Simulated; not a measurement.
# BP (F-43m): Zr_B, q = −1, part 2 of 2

One charge state (−1) of a substitutional impurity in BP (F-43m), run in a cell of 54 host atoms with 1 B taken out and 1 Zr put in.

Plane-wave PAW DFT, r2SCAN; relaxation and single points of a defect supercell at fixed charge in a uniform background.

So far. Step 2 (Relaxation, r2SCAN): Among the atoms that came to bonding distance: P22–P4 2.46 Å (from 3.21); P22–P20 2.46 Å (from 3.21); P22–P34 2.46 Å (from 3.21).

### Step 3. Levels and charges at this geometry

Level of this step: plane-wave PAW DFT, r2SCAN; single point of a charged defect supercell on the structure relaxed with r2SCAN; PAW set soft_1.

This run also reports how far each state near the gap is spread.

File qm1.point/input.yaml:

```yaml
crystal:
  checkpoint: "../qm1.relax.run"
  host: checkpoint
total_charge: -1
basis:
  ecutwfc: 500
  xc_grid: 2
hamiltonian:
  xc: r2scan
  pseudopotentials: { kind: paw, paw: { folder: soft_1 } }
kpoints:
  mp_grid: { grid: [2, 2, 2], shift: [0.5, 0.5, 0.5] }
scf:
  occupations: { method: fixed }
  max_iter: 80
output:
  forces: true
  eigenvalues: true
  charged_corrections:
    epsilon: 9.31
    static_epsilon: 9.42
    defect_position: [0.666667, 0.333333, 0.666667]
  eigenstates: { localisation: true }
  populations: true
  band_densities: [{ bands: [v1, v1] }, { bands: [c1, c1] }]
  write_density: true
  write_potential: true
  volumetric_format: npy
checkpoint:
  read: "../qm1.relax.run"
  write: "../qm1.point.run"
  compress: false
  write_wavefunctions: false
  write_every: 100000
```

On the command line:

```bash
$ dft run input.yaml --threads 4 --pin off --max-ram 7536MiB --backend cpu --events-out ev --progress --plain --runs-dir out
```

Numbers of over 12 decimals in the logs are rounded to 6 here.

Log:

```text
[...]
crystal.checkpoint: the structure is that of <dir>, a `relax` run, at its step 10: its result, under r2scan at a charge of -1 e; 54 atoms read, 0 with a starting moment; crystal.structure_sha256 for this input is
[...]
Crystal: 54 atoms, lattice volume = 630.129 Å³
Basis set: ecut = 500 eV, 16049 PW (Γ), exchange–correlation on 144×144×144 points (8 copies of the dense FFT grid, shifted against one another)
Bands: 167, of which v1, the nominal top of the filled ones, is band 113 counted from 1 (112 counted from 0)
Symmetry: 1 space group operations
[...]
k-points: 4 of 8 (time reversal used)
[...]
Stability of the state it starts from, as read at its close in the unpolarized treatment: not read negative (Ritz values of 1 − χ₀K, real part plus size of imaginary part, from 1.0 to 1.4, by its mixing steps under no symmetry)
[...]
SCF iter   1: F=—  HF=-28772.467273 eV  |F-HF|=—  |Δ(HF+E_count)|=         —  Δρ=7.11e-7  dr2=2.67e-9  dr2_τ=8.76e-11  ethr=3.75e-12  ⟨swp⟩=3.0  Hψ=1576  notcnv=0
[...]
SCF iter   2: F=-28772.467273 eV  HF=-28772.467273 eV  |F-HF|=8.55e-10  |Δ(HF+E_count)|=   1.35e-9  Δρ=4.56e-7  dr2=1.09e-9  dr2_τ=3.01e-11  ethr=1.18e-12  ⟨swp⟩=8.0  Hψ=3048  notcnv=0
SCF 1 converged in 2 iterations: F = -28772.467273 eV  dr2 = 1.09e-9
[...]
SCF converged after 2 iterations
Free energy (F): -28772.467273 eV
[...]
Internal energy: -28772.467273 eV  (E = F + TS)
E sigma→0 (E₀):  -28772.467273 eV
Fermi energy:    10.664986 eV
[...]
--- Forces (eV/Å), atoms counted from 1 ---
  atom   1  B      0.00154456     0.00004678    -0.00248053
  atom   2  P      0.00228648    -0.00185919    -0.00131328
  [... 2 atoms left out ...]
  atom   5  B     -0.00062268     0.00114105    -0.00124809
  [... 3 atoms left out ...]
  atom   9  B     -0.00030205     0.00302257     0.00189964
  [... 12 atoms left out ...]
  atom  22  P     -0.00639033    -0.00312126     0.00488053
  [... 1 atom left out ...]
  atom  24  P     -0.00019371    -0.00018624    -0.00093800
  atom  25  B     -0.00256693     0.00189569     0.00172632
  [... 2 atoms left out ...]
  atom  28  P     -0.00188427    -0.00005333    -0.00082762
  [... 8 atoms left out ...]
  atom  37  B      0.00267773    -0.00202509     0.00194249
  [... 2 atoms left out ...]
  atom  40  P     -0.00016294    -0.00279222    -0.00149252
  [... 6 atoms left out ...]
  atom  47  Zr    -0.00251890    -0.00125081     0.00338527
  [... 3 atoms left out ...]
  atom  51  B      0.00281518     0.00011866     0.00153180
  [... 3 atoms left out ...]
  max |Σ_I F_I| component: 3.11e-3 eV/Å
--- Charged-cell corrections in eV (Makov–Payne, q = -1.000 e, ε = 9.310 of the electrons, 9.420 with the ions) ---
[...]
E_corr1          = +0.260537  (monopole, q²α_M/2εL)
  F Makov-Payne    = n/a  (the rows are of the electrons' constant alone; dft place-levels tells what screens the charge)
[...]
--- Band table (eV) ---
[...]
[... further k-points left out ...]
--- Löwdin populations: 54 sites ---
  site symbol       q [e]
     0      B      3.6478
     1      P      4.2845
  [... 2 atoms left out ...]
     4      B      3.6595
  [... 3 atoms left out ...]
     8      B      3.6595
  [... 12 atoms left out ...]
    21      P      4.5516
  [... 1 atom left out ...]
    23      P      4.5907
    24      B      3.6595
  [... 2 atoms left out ...]
    27      P      4.5906
  [... 8 atoms left out ...]
    36      B      3.6595
  [... 2 atoms left out ...]
    39      P      4.5906
  [... 6 atoms left out ...]
    46     Zr     11.4775
  [... 3 atoms left out ...]
    50      B      3.6595
  [... 3 atoms left out ...]
  spilling = 0.009147 (of n_electrons = 226.000000)
--- Band densities, each state counted as filled ---
  window                                       electrons  max residual (eV)  cut levels
  bands: [v1, v1]                               2.000000             2.8e-9           0
  bands: [c1, c1]                               2.000000             1.3e-5           0
```

Elapsed: 29 s, on 4 threads of Arm Neoverse V1, shared host; peak memory 2.7 GiB.

States next to the filling edge at the first k-point, on the run's own zero (eigenstates.tsv). The participation number counts the atoms that a state is spread over, of 54; bands count from 0.

```
spin  band  energy (eV)  occupation  participation  largest share on  share
both   107        8.910        2.00           36.5               P40   0.08
both   108        8.911        2.00           36.6               P24   0.09
both   109        9.315        2.00           13.6               P22   0.22
both   110        9.519        2.00           26.8              Zr47   0.11
both   111        9.520        2.00           26.8              Zr47   0.11
both   112       10.428        2.00           11.5              Zr47   0.25
both   113       10.880        0.00            8.3              Zr47   0.33
both   114       10.882        0.00            8.3              Zr47   0.33
both   115       11.665        0.00           47.0              Zr47   0.05
both   116       11.665        0.00           47.0              Zr47   0.05
both   117       11.763        0.00           47.3               P48   0.03
```

Under r2SCAN at the first k-point of a 2×2×2 shifted mesh, the highest filled state is spread over 11 of 54 atoms, and the lowest empty one, 0.45 eV above it, is spread over 8 of 54 atoms.

Löwdin populations of the atoms near the centre, and their excess over far atoms of the same element, which can also hold differences between inequivalent host sites (the log counts sites from 0):

```
atom  distance from the centre (Å)  electrons  excess
Zr47                          0.72     11.477       -
 P40                          2.09      4.591   0.298
 P28                          2.10      4.591   0.298
 P24                          2.10      4.591   0.298
 P22                          3.01      4.552   0.259
  B5                          3.22      3.659   0.010
  B9                          3.22      3.659   0.010
 B37                          3.22      3.660   0.010
```

Smooth density of the highest filled band in the ac plane at fractional y = 0.333, through the centre, with atoms of B and Zr within 0.45 Å of it.

Ten steps, logarithmic in the rise over the least value, from '_' (0.00 Å⁻³) to '@' (0.13 Å⁻³), each cell a mean:
```
::----::......::....::::::..::--++++++--....______....
........::::--::..........____..--====--::....______..
____..::--====--..____......::--::....::........______
____..::==++++--....::--------====--::____........____
......::==++++==::::====++++====++++==--..____........
::::::::--==++==----++++******++**##**++--::__..::....
--==--::::--==++==++**++**##%%####%%%%##++--....::--::
--++==--::..--====++##**++++##%%%%@@@@%%##++--..::====
==--==--::..::--==**##**==::==##%%%%@@%%##**++::..==++
==::::----..::----++++++----**%%@@%%%%##**++++==..--==
--::....::::::--------------++####**%%%%**====--::..--
::..____..::::::::....::----======--**####++--::..__..
::..______....::........::----------++****++==::......
::::..________......__....::--==++++++**++++==::__..::
--::..__________..::....__..::==**##****++==--..__..::
::::::..__________..::......::--++****++==--::____..::
......______________......::::--========--::..........
..____........________....::::------==++++======--::..
______..::--::..________..::::::....::==++++++++==::..
______..::--::..__________..::::::....::--====++==::__
::........::::..____________..::----::::::------::..::
==--::......____........______..--====--::::::....::--
++++--::..______..::::::......::::==++==::....____..--
==++==::..____....::----::..::--========--..______..::
```
Columns run along a (9.6 Å), rows up along c (9.6 Å). Atoms in or near the plane, at fractional coordinates: B at (0.00, 0.00), B at (0.00, 0.33), B at (0.00, 0.67), B at (0.33, 0.00), B at (0.33, 0.33), B at (0.32, 0.67), B at (0.67, 0.00), B at (0.67, 0.32), Zr at (0.64, 0.64).

Smooth density of the lowest empty band in the ac plane at fractional y = 0.333, through the centre, with atoms of B and Zr within 0.45 Å of it.

Values in Å⁻³, 13 rows by 16 columns, each cell a mean:
```
0.01 0.01 0.00 0.00 0.00 0.00 0.01 0.01 0.00 0.00 0.01 0.01 0.00 0.00 0.00 0.00
0.00 0.00 0.00 0.01 0.01 0.00 0.00 0.00 0.00 0.00 0.00 0.00 0.00 0.00 0.00 0.00
0.00 0.00 0.00 0.01 0.01 0.00 0.01 0.02 0.02 0.01 0.01 0.00 0.00 0.00 0.00 0.00
0.00 0.00 0.00 0.00 0.01 0.01 0.01 0.02 0.06 0.06 0.04 0.01 0.00 0.00 0.00 0.00
0.00 0.00 0.00 0.00 0.00 0.01 0.02 0.01 0.02 0.09 0.11 0.06 0.01 0.00 0.00 0.01
0.00 0.00 0.00 0.00 0.00 0.01 0.01 0.01 0.01 0.06 0.07 0.12 0.04 0.01 0.00 0.00
0.00 0.00 0.00 0.00 0.00 0.00 0.00 0.00 0.00 0.01 0.01 0.05 0.04 0.01 0.00 0.01
0.01 0.00 0.00 0.00 0.00 0.00 0.00 0.00 0.00 0.01 0.02 0.02 0.01 0.01 0.00 0.01
0.00 0.00 0.00 0.00 0.00 0.00 0.00 0.00 0.00 0.01 0.01 0.01 0.01 0.00 0.00 0.01
0.00 0.00 0.00 0.00 0.00 0.00 0.00 0.00 0.00 0.00 0.00 0.01 0.01 0.01 0.00 0.00
0.00 0.00 0.00 0.00 0.00 0.00 0.00 0.00 0.00 0.00 0.00 0.00 0.00 0.00 0.00 0.00
0.00 0.00 0.00 0.00 0.00 0.00 0.00 0.00 0.00 0.00 0.00 0.00 0.00 0.00 0.00 0.01
0.01 0.00 0.00 0.00 0.00 0.00 0.01 0.00 0.00 0.01 0.01 0.00 0.00 0.00 0.00 0.01
```
Columns run along a (9.6 Å), rows up along c (9.6 Å). Atoms in or near the plane, at fractional coordinates: B at (0.00, 0.00), B at (0.00, 0.33), B at (0.00, 0.67), B at (0.33, 0.00), B at (0.33, 0.33), B at (0.32, 0.67), B at (0.67, 0.00), B at (0.67, 0.32), Zr at (0.64, 0.64).

Electrostatic potential energy in the ac plane at fractional y = 0.333, through the centre, with atoms of B and Zr within 0.45 Å of it. With pseudopotentials it is smooth inside the atoms' cores, unlike the true potential.

Ten even steps from '0' (-33 eV) to '9' (12 eV), each cell a mean:
```
015876773016865773015876773
657863367657863367657853367
899873137899974247999873137
999986447899998668999986447
999999878999999889999999878
899999866899987789999999876
379999721379975235899999841
027999830038973000379999840
016876762027984000048987773
657752467668887300027875467
899862147888888731026885236
899986447999888886567997546
899998778999888898888999877
899999877899998888899999877
379999841379999853479999841
027999840028999840027999850
015876773016877772005876773
557863367557863467436863367
889873147889863147888873137
999986447999986347999986447
999999778999998777999999878
899999877899999877899999877
379999841279999841379999841
027999840027888840027999840
```
Columns run along a (9.6 Å; values clipped at the 3rd and 97th percentile), rows up along c (9.6 Å). Atoms in or near the plane, at fractional coordinates: B at (0.00, 0.00), B at (0.00, 0.33), B at (0.00, 0.67), B at (0.33, 0.00), B at (0.33, 0.33), B at (0.32, 0.67), B at (0.67, 0.00), B at (0.67, 0.32), Zr at (0.64, 0.64).

From the caveats of place-levels on the r2SCAN run of this state at a 2×2×2 shifted mesh, each cut to its opening words:

- charge −1: it parts from the run at its places by a charge that spreads by about 1.5 Å along one vector (1.4 Å or more is wide), by its potential at epsilon 9.31, taken [...]

### Step 4. Summary of results

```
charge                                                                 : −1
total moment                                                           : none, the run has no spin polarisation
energy gained in the first finished relaxation of this state as set up : 11.56 eV, from the randomly displaced start
largest displacement from the ideal sites                              : 1.04 Å
neighbours of Zr47                                                     : P 2.29, P 2.45, P 2.45, P 2.45, B 2.72, B 2.72, B 2.72 Å
move of Zr47 off its site                                              : 0.72 Å
highest filled state at the first k-point                              : spread over 11 of 54 atoms
lowest empty state at the first k-point                                : 0.45 eV above it, spread over 8 of 54 atoms
```

At charge −1 the cell relaxes by 11.56 eV from its start (a figure that depends in part on that start) in its first finished relaxation; after the last one (r2SCAN) atoms stand up to 1.04 Å from the ideal sites; at the first k-point the highest filled state is spread over 11 of 54 atoms and the lowest empty one lies 0.45 eV above it. place-levels (r2SCAN) holds charge −1 at 0 μB (lowest) and 2 μB (0.39 eV over the lowest), and puts (0/−1) at 1.48 eV above the valence top, with a gap of 1.41 eV. The energy fell by 11.559 eV from the randomly displaced start; against the sites as typed, P22 ends farthest off, by 1.04 Å, once the mean shift is taken out. Zr47 ends 0.72 Å from where it was put, so the defect's name tells the start alone. Against a neutral run at the same places, place-levels reads the difference in charge as wide (1.53 Å where it is widest against the cell, wide from 1.36 Å); the carrier so read can be that of either run. Limits: r2SCAN makes the gap too small and tends to spread out bound carriers.

[Logs are printed without paths, hosts, clocks, repeated set-up lines and the standing remarks that a program may print on its own settings, such as how far it seeks lower states.]

[Hosts, paths, dates, database ids (printed as entryN), source tags and the programs' standing remarks are cut or masked in the printed files.]

[A defect's name tells the site on which it was built; relaxed atoms can leave that site.]

[For some hosts the program warned that the k-mesh of the response run may be too coarse for force constants and the static dielectric constant; such warnings are not shown here.]
